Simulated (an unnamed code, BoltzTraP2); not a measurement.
# Band extrema and thermoelectric coefficients of AlN

How do electrons and holes move in AlN? Find the band edges, their curvature and the transport coefficients against doping.

Main program and level: unnamed code; DFT LDA, scalar-relativistic, plane waves, PAW.

The database entry behind the starting cell differs from later determinations by our own check (inner coordinate u about 0.002 short), so it need not match the best structure at ambient conditions.

### 1. The starting structure

It takes space group P6_3mc (No. 186, hexagonal). Conventional cell: a = 3.113 Å, b = 3.113 Å, c = 4.981 Å, α = 90.00°, β = 90.00°, γ = 120.00°. Nearest to Al lie 4 N at 1.89 Å. Nearest to N lie 4 Al at 1.89 Å. Farther neighbours and most contacts between anions are not listed.

### 2. A first look on a coarse mesh

A coarse mesh with broad smearing shows cheaply whether there is a gap and how far the cell is from rest. The later settings follow from it.

File input.yaml:

```yaml
crystal:
  lattice:
    - [3.113, 0.0, 0.0]
    - [-1.5565, 2.695937, 0.0]
    - [0.0, 0.0, 4.981]
  atoms:
    - { symbol: Al, position: [0.333333, 0.666667, 0.0] }
    - { symbol: Al, position: [0.666667, 0.333333, 0.5] }
    - { symbol: "N", position: [0.333333, 0.666667, 0.38] }
    - { symbol: "N", position: [0.666667, 0.333333, 0.88] }
kpoints:
  mp_grid: { grid: [6, 6, 4] }
hamiltonian:
  xc: lda
scf:
  occupations: { method: gaussian, width: 0.05 }
output:
  forces: true
  stress: true
  eigenvalues: true
```

Run with:

```
> dft run input.yaml --threads 4 --pin off --max-ram 9216MiB --backend cpu --events-out ev --progress --plain --runs-dir out
```

Numbers of over 12 decimals in the logs are rounded to 6 here.

Output:

```text
Warning: the atoms were moved onto the symmetric positions of the space group found under crystal.symmetry.tolerance 1.0e-5 (fractional; no operation is sought that the atoms, as they stand in a round, miss by more than twice it, and no atom is moved by as much as it), and the run uses the moved positions. Before a round's move an operation carried an atom to 3.11e-6 Å from where it should land, the largest such dist [...]
Engine: dft, x86_64-unknown-linux-gnu
Pseudopotentials: kind: paw
Pseudopotential: Al, paw, valence charge 3, recommended cutoff 420 eV (normal), Al.paw
Pseudopotential: N, paw, valence charge 5, recommended cutoff 420 eV (normal), N.paw
Functional definition: SPW92
  exchange = slater_x
  correlation = pw_c
Crystal: 4 atoms, lattice volume = 41.803 Å³
Basis set: ecut = 420 eV, 809 PW (Γ)
Bands: 12, of which v1, the nominal top of the filled ones, is band 8 counted from 1 (7 counted from 0)
Symmetry: 12 space group operations
Space group: P63mc (ITA 186), of the structure as read, at distance tolerance 3.5e-5 Å
k-points: 21 of 144 (time reversal used)
Non-local potential: Al, projectors of the file, l = 0: 2, l = 1: 2, l = 2: 1
Non-local potential: N, projectors of the file, l = 0: 2, l = 1: 2, l = 2: 1
PAW form: soft (Blöchl's): semilocal exchange-correlation on the pseudo side does not see the compensation charge
PAW frozen core: Al, regenerated for the run's functional, and the local potential with it (the file was generated under x = pbe(κ = 0.804, μ = 0.219515), c = pbe(β = 0.066725))
PAW frozen core: N, regenerated for the run's functional, and the local potential with it (the file was generated under x = pbe(κ = 0.804, μ = 0.219515), c = pbe(β = 0.066725))
PAW one-centre angular grid: Al, 110 points (default); XC on 64 Gauss nodes
PAW one-centre angular grid: N, 110 points (default); XC on 64 Gauss nodes
Initial density: superposition of atomic densities (neutral atoms: chi_scale 0, normalization atom), corrected by the library's trained network
Initial wavefunctions: pseudopotential atomic-orbital guess
Functional: x = slater, c = lda
SCF iter   1: F=—  HF=-1779.710097 eV  |F-HF|=—  |Δ(HF+E_count)|=         —  Δρ=9.26e-3  dr2=4.13e-2  ethr=1.77e-3  ⟨swp⟩=5.3  Hψ=1623  notcnv=0
preconditioner: auto → none  [insulator: Δε(μ)=4.162 eV  Ē_g=12.889 eV  σ=0.050 eV  W_gap=1.00  n_scr=2 (ndim 8)  ℏωp=23.0 eV  f_vac=0.000  D(μ)=0.00/eV (n_scr^D=0)  ε∞_Penn≈4.2]
SCF iter   2: F=—  HF=-1779.697909 eV  |F-HF|=—  |Δ(HF+E_count)|=   1.22e-2  Δρ=2.48e-3  dr2=1.37e-3  ethr=2.58e-4  ⟨swp⟩=2.9  Hψ=593  notcnv=0
SCF iter   3: F=—  HF=-1779.697386 eV  |F-HF|=—  |Δ(HF+E_count)|=   5.23e-4  Δρ=8.48e-4  dr2=1.32e-4  ethr=8.54e-6  ⟨swp⟩=1.5  Hψ=292  notcnv=0
SCF iter   4: F=—  HF=-1779.697327 eV  |F-HF|=—  |Δ(HF+E_count)|=   5.85e-5  Δρ=2.49e-5  dr2=1.18e-7  ethr=8.23e-7  ⟨swp⟩=2.0  Hψ=390  notcnv=0
SCF iter   5: F=—  HF=-1779.697328 eV  |F-HF|=—  |Δ(HF+E_count)|=   9.31e-7  Δρ=5.31e-6  dr2=7.05e-9  ethr=7.38e-10  ⟨swp⟩=2.0  Hψ=420  notcnv=0
SCF iter   6: F=-1779.697328 eV  HF=-1779.697328 eV  |F-HF|=3.41e-12  |Δ(HF+E_count)|=   2.03e-9  Δρ=5.66e-7  dr2=6.70e-11  ethr=4.40e-11  ⟨swp⟩=2.3  Hψ=832  notcnv=0
SCF 1 converged in 6 iterations: F = -1779.697328 eV  dr2 = 6.70e-11
  greatest PAW one-centre occupation: 0.780 electrons in one spin orbital (limit 2), on the N atom at site 3 (counted from 0), in its partial waves of l = 0
SCF converged after 6 iterations
Free energy (F): -1779.697328 eV
Harris-Foulkes:  -1779.697328 eV  (|F-HF|=3.41e-12)
Internal energy: -1779.697328 eV  (E = F + TS)
E sigma→0 (E₀):  -1779.697328 eV
Fermi energy:    8.942180 eV
--- Per-component energies (eV) ---
  E_band       = 26.260256
  E_kinetic    = 317.478257
  E_local      = -449.514013  (includes V_loc(G=0)·N_el)
  E_nonlocal   = 114.802108
  E_hartree    = 153.848854
  E_xc         = -201.052392
  E_vxc        = -215.005560  (∫ρ·V_xc dr)
  E_paw        = -1123.868568  (= ΣΔE_a)
  E_vpaw       = -49.198486  (= ΣTr[D̂ρ^β])
  E_aug_tail   = 0.000181  (compensation charges beyond the density's cutoff)
  E_ewald      = -591.663276
  E_core_change = 0.271521  (= ΣΔE_core)
  E_smearing   = -0.000000  (= −TS)
  E_closure    = -0.000000  (closes the sum)
  Σ components = -1779.697328   (vs F -1779.697328, Δ=0.00e0)
--- Forces (eV/Å), atoms counted from 1 ---
  atom   1  Al     0.00000000    -0.00000000    -0.11767727
  atom   2  Al    -0.00000000     0.00000000    -0.11767727
  atom   3  N     -0.00000000     0.00000000     0.11767616
  atom   4  N      0.00000000    -0.00000000     0.11767616
  max |Σ_I F_I| component: 2.22e-6 eV/Å
--- Stress (GPa, compression-positive) ---
       -5.213077       0.000000       0.000000
        0.000000      -5.213077       0.000000
        0.000000      -0.000000      -3.555242
  P = ⅓ Tr σ = -4.6605 GPa (-46.605 kbar)
--- Band table (eV; the first three rows and the last of 21) ---
  k-point 0: bands = [... 4 lower, 5.9901, 6.6447, 6.6447, 6.8229, 11.0615, 13.3787, 17.2997, 17.7988]
  k-point 1: bands = [... 4 lower, 6.0812, 6.0812, 6.5439, 6.5439, 11.9918, 13.5108, 16.9644, 17.7704]
  k-point 2: bands = [... 4 lower, 6.3075, 6.3075, 6.3075, 6.3075, 13.2442, 13.2442, 16.9976, 16.9976]
  k-point 20: bands = [... 4 lower, 2.9628, 2.9628, 6.0375, 6.0375, 14.1285, 14.1285, 14.5696, 14.5696]
```

Wall time 1.5 s (4 threads of Intel Xeon Platinum 8488C (Sapphire Rapids), shared host); peak memory 0.34 GiB.

A gap read on the k-mesh alone can miss the band edges.

Numbers from this step:

```yaml
free_energy: -1779.6973 eV
pressure: -4.660 GPa
energy_per_atom: -444.9243 eV
volume_per_atom: 10.45 Å³
vbm_k: 0, 0, 0
cbm_k: 0, 0, 0
gap_on_the_ground_state_mesh: 4.239 eV
direct_gap_on_the_ground_state_mesh: 4.239 eV
```

Force by atom:

```tsv
atom	x (eV/Å)	y (eV/Å)	z (eV/Å)	size
Al1	0.000	0.000	-0.118	0.118
Al2	0.000	0.000	-0.118	0.118
N3	0.000	0.000	0.118	0.118
N4	0.000	0.000	0.118	0.118
```

The cell starts stretched (-4.7 GPa), and the mesh shows a gap of 4.24 eV.

### 3. The cell as tabulated

The cell keeps its given size, so that the results do not carry the functional's error in volume. The ions relax in it.

input.yaml, the sections that differ from step 2:

```yaml
kpoints:
  mp_grid: { grid: [9, 9, 6] }
scf:
  occupations: { method: gaussian, width: 0.02 }
output:
  forces: true
  stress: true
  eigenvalues: true
  populations: true
  write_density: true
  write_potential: true
  elf: true
  volumetric_format: npy
relax:
  adjacent_minimum: "off"
  f_tol: 0.001
  max_steps: 60
# crystal, hamiltonian: as in step 2
```

Output:

```text
[...]
Warning: output.stress: scf.convergence.dr2_threshold = 1e-9 eV (the default of a walk held to its f_tol) is looser than the 4e-10 eV advised for a printed stress (1e-10 eV for each atom of the cell: 4). What an SCF threshold leaves in a stress goes as its square root, and in the free energy as the threshold itself, and one threshold admits the most on a small cell: [figures from the program's tests cut] Every solve  [...]
[...]
Crystal: 4 atoms, lattice volume = 41.803 Å³
Basis set: ecut = 420 eV, 809 PW (Γ)
Bands: 12, of which v1, the nominal top of the filled ones, is band 8 counted from 1 (7 counted from 0)
Symmetry: 12 space group operations
[...]
k-points: 48 of 486 (time reversal used)
[...]
SCF iter   1: F=—  HF=-1779.711591 eV  |F-HF|=—  |Δ(HF+E_count)|=         —  Δρ=9.31e-3  dr2=4.17e-2  ethr=1.77e-3  ⟨swp⟩=6.2  Hψ=3962  notcnv=0
[...]
SCF iter   6: F=-1779.698723 eV  HF=-1779.698723 eV  |F-HF|=2.34e-11  |Δ(HF+E_count)|=   2.72e-9  Δρ=6.55e-7  dr2=9.85e-11  ethr=5.72e-11  ⟨swp⟩=4.7  Hψ=2891  notcnv=0
SCF 1 converged in 6 iterations: F = -1779.698723 eV  dr2 = 9.85e-11
[...]
relax step   1: F+E_penalty+E_count = -1779.69872320 eV  Δ(F+E_penalty+E_count) = +0.000e0 eV  max|allowed force component| = 1.166e-1 eV/Å  Δτ_max = 0.0000 Å  (6 SCF iters, accepted)
[...]
iter 1 solved again at ethr=1.45e-7 eV; its pass at ethr=3.10e-3 eV (dr2=2.32e-5 eV) is discarded
[...]
SCF iter   6: F=-1779.699203 eV  HF=-1779.699203 eV  |F-HF|=4.55e-13  |Δ(HF+E_count)|=  8.19e-12  Δρ=3.03e-8  dr2=1.86e-13  ethr=1.00e-12  ⟨swp⟩=4.0  Hψ=2394  notcnv=0
SCF 2 converged in 6 iterations: F = -1779.699203 eV  dr2 = 1.86e-13
relax step   2: F+E_penalty+E_count = -1779.69920328 eV  Δ(F+E_penalty+E_count) = -4.801e-4 eV  max|allowed force component| = 8.636e-2 eV/Å  Δτ_max = 0.0012 Å  (6 SCF iters, dr2 threshold 8.50e-7 eV, accepted)
SCF iter   1: F=—  HF=-1779.699885 eV  |F-HF|=—  |Δ(HF+E_count)|=         —  Δρ=6.93e-4  dr2=1.97e-4  ethr=1.25e-5  ⟨swp⟩=2.5  Hψ=1947  notcnv=0
[...]
SCF iter   6: F=-1779.699797 eV  HF=-1779.699797 eV  |F-HF|=1.59e-12  |Δ(HF+E_count)|=  7.07e-11  Δρ=8.34e-8  dr2=1.55e-12  ethr=1.50e-12  ⟨swp⟩=3.9  Hψ=2616  notcnv=0
SCF 3 converged in 6 iterations: F = -1779.699797 eV  dr2 = 1.55e-12
relax step   3: F+E_penalty+E_count = -1779.69979729 eV  Δ(F+E_penalty+E_count) = -5.940e-4 eV  max|allowed force component| = 1.977e-3 eV/Å  Δτ_max = 0.0034 Å  (6 SCF iters, dr2 threshold 4.66e-7 eV, accepted)
[...]
relax step   4: F+E_penalty+E_count = -1779.69979729 eV  Δ(F+E_penalty+E_count) = -6.821e-13 eV  max|allowed force component| = 1.978e-3 eV/Å  Δτ_max = 0.0000 Å  (6 SCF iters, accepted)
SCF iter   1: F=—  HF=-1779.699798 eV  |F-HF|=—  |Δ(HF+E_count)|=         —  Δρ=1.69e-5  dr2=1.16e-7  ethr=7.20e-9  ⟨swp⟩=2.0  Hψ=1729  notcnv=0
[...]
SCF iter   7: F=-1779.699798 eV  HF=-1779.699798 eV  |F-HF|=4.55e-13  |Δ(HF+E_count)|=  2.27e-13  Δρ=4.26e-10  dr2=3.12e-17  ethr=1.00e-12  ⟨swp⟩=2.0  Hψ=1678  notcnv=0
SCF 5 converged in 7 iterations: F = -1779.699798 eV  dr2 = 3.12e-17
relax step   5: F+E_penalty+E_count = -1779.69979761 eV  Δ(F+E_penalty+E_count) = -3.199e-7 eV  max|allowed force component| = 2.176e-5 eV/Å  Δτ_max = 0.0001 Å  (7 SCF iters, accepted)
SCF converged after 7 iterations
Free energy (F): -1779.699798 eV
[...]
Internal energy: -1779.699798 eV  (E = F + TS)
E sigma→0 (E₀):  -1779.699798 eV
Fermi energy:    8.957650 eV
[...]
--- Forces (eV/Å), atoms counted from 1 ---
  atom   1  Al     0.00000000    -0.00000000     0.00002097
  atom   2  Al     0.00000000     0.00000000     0.00002097
  atom   3  N     -0.00000000     0.00000000    -0.00002255
  atom   4  N      0.00000000    -0.00000000    -0.00002255
  max |Σ_I F_I| component: 3.16e-6 eV/Å
--- Stress (GPa, compression-positive) ---
       -4.847951       0.000000       0.000000
        0.000000      -4.847951       0.000000
        0.000000       0.000000      -4.372725
  P = ⅓ Tr σ = -4.6895 GPa (-46.895 kbar)
--- Band table (eV; the first three rows and the last of 48) ---
  k-point 0: bands = [... 4 lower, 5.9764, 6.6310, 6.6310, 6.8522, 11.0631, 13.3840, 17.3212, 17.7949]
  k-point 1: bands = [... 4 lower, 6.0183, 6.2543, 6.5844, 6.5844, 11.5458, 13.4571, 17.1440, 17.7652]
  k-point 2: bands = [... 4 lower, 6.1328, 6.1328, 6.4597, 6.4597, 12.4764, 13.5409, 16.8516, 17.8059]
  k-point 47: bands = [... 4 lower, 2.9548, 2.9548, 6.0510, 6.0510, 14.1383, 14.1383, 14.5513, 14.5513]
--- Relaxed structure (5 steps of the walk, 5 accepted, 0 SCFs on fresh bases) ---
  F+E_penalty+E_count = -1779.69979761 eV   max|allowed force component| = 2.176e-5 eV/Å
  atoms:
    - { symbol: Al, position: [0.333333, 0.666667, -0.000933049] }
    - { symbol: Al, position: [0.666667, 0.333333, 0.499067] }
    - { symbol: N, position: [0.333333, 0.666667, 0.380933] }
    - { symbol: N, position: [0.666667, 0.333333, 0.880933] }
--- Löwdin populations: 4 sites ---
  site symbol       q [e]
     0     Al      1.9326
     1     Al      1.9326
     2      N      6.0035
     3      N      6.0035
  spilling = 0.007985 (of n_electrons = 16.000000)
```

Run time: 2.6 s. Hardware: 4 threads; peak memory 0.4 GiB.

The steps of the relaxation:

```tsv
step	energy less that of the first step (eV)	largest force component (eV/Å)
1	0.0000	0.1166
2	-0.0005	0.0864
3	-0.0011	0.0020
4	-0.0011	0.0020
5	-0.0011	0.0000
```

The run keeps the 12 symmetry operations that it works with, so distortions that break them were not tested.

This step gave:

```yaml
free_energy: -1779.6998 eV
pressure: -4.690 GPa
energy_per_atom: -444.9249 eV
gap_on_the_ground_state_mesh: 4.211 eV
direct_gap_on_the_ground_state_mesh: 4.211 eV
```

ELF in the ac plane at fractional y = 0.333, with atoms of Al and N within 0.2 Å of it. It is the smooth field of the valence electrons, not physical close to the nuclei.

Ten even steps from '0' (0.00) to '9' (0.87):
```
8521379998768999
8522479996325899
8522479985103899
7421368986325898
6311257898778998
5211146899999987
3100125789999985
2100013579999863
1111112346776532
2222221111001111
3444443100000002
6666665200000014
7877887400000026
8888887510000047
8888887630000157
7888877531000257
6777776532101246
5666654321111234
4556543211000112
2344432110000011
1223211111111111
1111111223333321
2111123566666654
5211246788888887
7411368999889998
```
Columns run along a (3.1 Å), rows up along c (5.0 Å). Atoms in or near the plane, at fractional coordinates: Al at (0.67, 0.50), N at (0.67, 0.88).

Valence density in the ac plane at fractional y = 0.333, with atoms of Al and N within 0.2 Å of it. It is the smooth field of the valence electrons, not physical close to the nuclei.

Ten even steps from '0' (0.1 e/Å³) to '9' (3.6 e/Å³):
```
0000001235776421
1000001258999631
0000001359999731
0000001258998631
0000000135786421
0000000123443210
0000000011222100
0000000001111000
0000000000000000
0000000000000000
0000000000000000
0000000000000000
0000000000000000
0111110000000000
1111110000000000
0111110000000000
0011000000000000
0000000000000000
0000000000000000
0000000000000000
0000000000000000
0000000000000000
0000000000000000
0000000011111100
0000000123443211
```
Columns run along a (3.1 Å), rows up along c (5.0 Å). Atoms in or near the plane, at fractional coordinates: Al at (0.67, 0.50), N at (0.67, 0.88).

Electrostatic potential energy in the ac plane at fractional y = 0.333, with atoms of Al and N within 0.2 Å of it. With pseudopotentials it is smooth inside the atoms' cores, unlike the true potential.

Ten even steps from '0' (-40 eV) to '9' (10 eV):
```
8877788862001589
8888889730000269
9988899730000169
9999999840000279
9999999963002589
9999999987556899
9999999998888999
9999999987777899
9999999876666678
9999998766666568
8999997667887667
8999987667998656
8999987668998656
8999997667887667
9999998766666568
9999999876556678
9999999987777889
9999999998888999
9999999999999999
9999999999999999
9999999999999999
9888899999999999
8887889999999999
8777788999999999
8777788987556899
```
Columns run along a (3.1 Å; values clipped at the 3rd and 97th percentile), rows up along c (5.0 Å). Atoms in or near the plane, at fractional coordinates: Al at (0.67, 0.50), N at (0.67, 0.88).

### 4. Band mesh and path

Transport needs the bands over the whole zone. They are solved at fixed density on 24×24×12 points, with empty bands.

File input.yaml:

```yaml
crystal:
  lattice:
    - [3.1129999527, 0.0, 0.0]
    - [-1.5564999763, 2.695937041, 0.0]
    - [0.0, 0.0, 4.981]
  atoms:
    - { symbol: Al, position: [0.3333333333, 0.6666666667, -0.0009330494] }
    - { symbol: Al, position: [0.6666666667, 0.3333333333, 0.4990669506] }
    - { symbol: "N", position: [0.3333333333, 0.6666666667, 0.3809330494] }
    - { symbol: "N", position: [0.6666666667, 0.3333333333, 0.8809330494] }
kpoints:
  mp_grid: { grid: [9, 9, 6] }
  band_path:
    path:
      - [[0.0, 0.0, 0.0], [0.5, 0.0, 0.0], [0.33333333, 0.33333333, 0.0], [0.0, 0.0, 0.0], [0.0, 0.0, 0.5], [0.5, 0.0, 0.5], [0.33333333, 0.33333333, 0.5], [0.0, 0.0, 0.5]]
      - [[0.5, 0.0, 0.5], [0.5, 0.0, 0.0]]
      - [[0.33333333, 0.33333333, 0.5], [0.33333333, 0.33333333, 0.0]]
    npoints: 8
hamiltonian:
  xc: lda
scf:
  occupations: { method: gaussian, width: 0.01 }
  n_extra_bands: 10
output:
  eigenvalues: true
  boltztrap: { nscf_kmesh: [24, 24, 12] }
checkpoint:
  read: start.run
  write: ck
  compress: false
  write_wavefunctions: false
  write_every: 100000
```

Output:

```text
[...]
Crystal: 4 atoms, lattice volume = 41.803 Å³
Basis set: ecut = 420 eV, 809 PW (Γ)
Bands: 18, of which v1, the nominal top of the filled ones, is band 8 counted from 1 (7 counted from 0)
Symmetry: 12 space group operations
[...]
k-points: 48 of 486 (time reversal used)
[...]
SCF iter   1: F=—  HF=-1779.699798 eV  |F-HF|=—  |Δ(HF+E_count)|=         —  Δρ=2.60e-8  dr2=1.83e-13  ethr=6.51e-9  ⟨swp⟩=3.0  Hψ=7484  notcnv=0
eigensolver tolerance schedule: the retry pair's looser diagonalisation over-reported the residual by 5696532.31 of it (diagonalisation noise at an unbounded share of the residual, at the tolerance the schedule requests for it); recorded, not acted on — ethr = c·dr2/N_el stays at c = 1.0e-1
[...]
SCF iter   6: F=-1779.699798 eV  HF=-1779.699798 eV  |F-HF|=4.55e-13  |Δ(HF+E_count)|=    0.00e0  Δρ=3.62e-9  dr2=3.54e-15  ethr=1.00e-12  ⟨swp⟩=1.0  Hψ=1920  notcnv=0
SCF 1 converged in 6 iterations: F = -1779.699798 eV  dr2 = 3.54e-15
[...]
NSCF: frozen V_eff on 75 k-points
[...]
SCF converged after 6 iterations
Free energy (F): -1779.699798 eV
[...]
Internal energy: -1779.699798 eV  (E = F + TS)
E sigma→0 (E₀):  -1779.699798 eV
Fermi energy:    8.957650 eV
[...]
--- Band table (eV; the first three rows and the last of 48) ---
  k-point 0: bands = [... 4 lower, 5.9764, 6.6310, 6.6310, 6.8522, 11.0631, 13.3840, 17.3212, 17.7949, ... 6 higher]
  k-point 1: bands = [... 4 lower, 6.0183, 6.2543, 6.5844, 6.5844, 11.5458, 13.4571, 17.1440, 17.7652, ... 6 higher]
  k-point 2: bands = [... 4 lower, 6.1328, 6.1328, 6.4597, 6.4597, 12.4764, 13.5409, 16.8516, 17.8059, ... 6 higher]
  k-point 47: bands = [... 4 lower, 2.9548, 2.9548, 6.0510, 6.0510, 14.1383, 14.1383, 14.5513, 14.5513, ... 6 higher]
```

Wall time 4.7 s (4 threads); peak memory 0.45 GiB.

Electronic bands along the path, in eV, zero at the Fermi level of the run; v1 is the highest filled band, c1 the lowest empty one:

```tsv
point	v4	v3	v2	v1	c1	c2	c3	c4
Γ	-2.98	-2.33	-2.33	-2.10	2.10	4.43	8.36	8.84
halfway	-4.57	-3.69	-2.55	-2.53	4.02	5.36	5.85	7.76
M	-5.48	-4.21	-3.90	-2.81	3.56	3.58	5.97	8.01
halfway	-5.22	-5.14	-4.00	-3.65	3.29	4.88	6.63	7.80
K	-5.92	-4.58	-4.51	-4.51	2.81	6.10	7.42	7.42
halfway	-5.49	-3.82	-3.02	-2.70	4.66	5.22	6.28	6.86
Γ	-2.98	-2.33	-2.33	-2.10	2.10	4.43	8.36	8.84
halfway	-2.89	-2.89	-2.43	-2.43	3.04	4.56	8.02	8.81
A	-2.66	-2.66	-2.66	-2.66	4.30	4.30	8.04	8.04
halfway	-3.72	-3.72	-3.16	-3.16	4.32	4.32	7.23	7.23
L	-3.59	-3.59	-3.48	-3.48	3.09	3.09	6.97	6.97
halfway	-4.88	-4.88	-3.04	-3.04	3.94	3.94	6.93	6.93
H	-6.00	-6.00	-2.91	-2.91	5.18	5.18	5.59	5.59
halfway	-3.96	-3.96	-3.34	-3.34	4.51	4.51	7.22	7.22
A	-2.66	-2.66	-2.66	-2.66	4.30	4.30	8.04	8.04
jump to L	-3.59	-3.59	-3.48	-3.48	3.09	3.09	6.97	6.97
halfway	-4.69	-4.04	-3.32	-3.06	2.85	3.66	7.06	7.20
M	-5.48	-4.21	-3.90	-2.81	3.56	3.58	5.97	8.01
jump to H	-6.00	-6.00	-2.91	-2.91	5.18	5.18	5.59	5.59
halfway	-6.58	-5.08	-3.60	-3.60	3.65	5.96	6.42	6.42
K	-5.92	-4.58	-4.51	-4.51	2.81	6.10	7.42	7.42
```

The electronic bands as a text plot (rows in eV, shown from -7.8 to 5.6 only):

```
    5.3 | +++      +    +++ +                  +             +
    4.8 |+   +           ++  +  ++  ++        + +  ++++      +
    4.2 |   +++   +     +  +  ++  ++  +      +   ++    ++     +
    3.6 |  +  +++++    +         +     ++   +            ++++
    3.1 | +        ++ +     +   +        +++              ++   ++
    2.5 |+           +       + +                         +
    2.0 |                     +
    1.4 |
    0.9 |
    0.3 |
   -0.2 |
   -0.8 |
   -1.4 |
   -1.9 |*                   **
   -2.5 |******          ***********                   **
   -3.0 |**  *****      *** ****** ****     ******* **** *****
   -3.6 | ***  *  *    ******   **   *******       ***   ***  *
   -4.1 |    ******** ***   *                      *     ****  *
   -4.7 |  **     * **     *      *         *     *       *    **
   -5.2 |    *  ****  ** **        **        *   *     **  ** *
   -5.8 |   * **   ******            *        ***   ***      *  *
   -6.4 |    ******   ***             *            *       *****
   -6.9 |                              *      *****       *  **
   -7.5 |                               ******           *
         Γ      M    K        Γ   A       L    H       A|L M|H  K
```

The path shows a direct gap of 4.21 eV (valence top at Γ, conduction bottom at Γ).

[end of part 1 of 3]

[Launcher and loader lines and one remark on files are left out of these logs.]

[Logs are printed without paths, hosts, clocks, repeated set-up lines and the standing remarks that a program may print on its own settings, such as how far it seeks lower states.]

[Hosts, paths, dates, database ids (printed as entryN), source tags and the programs' standing remarks are cut or masked in the printed files.]
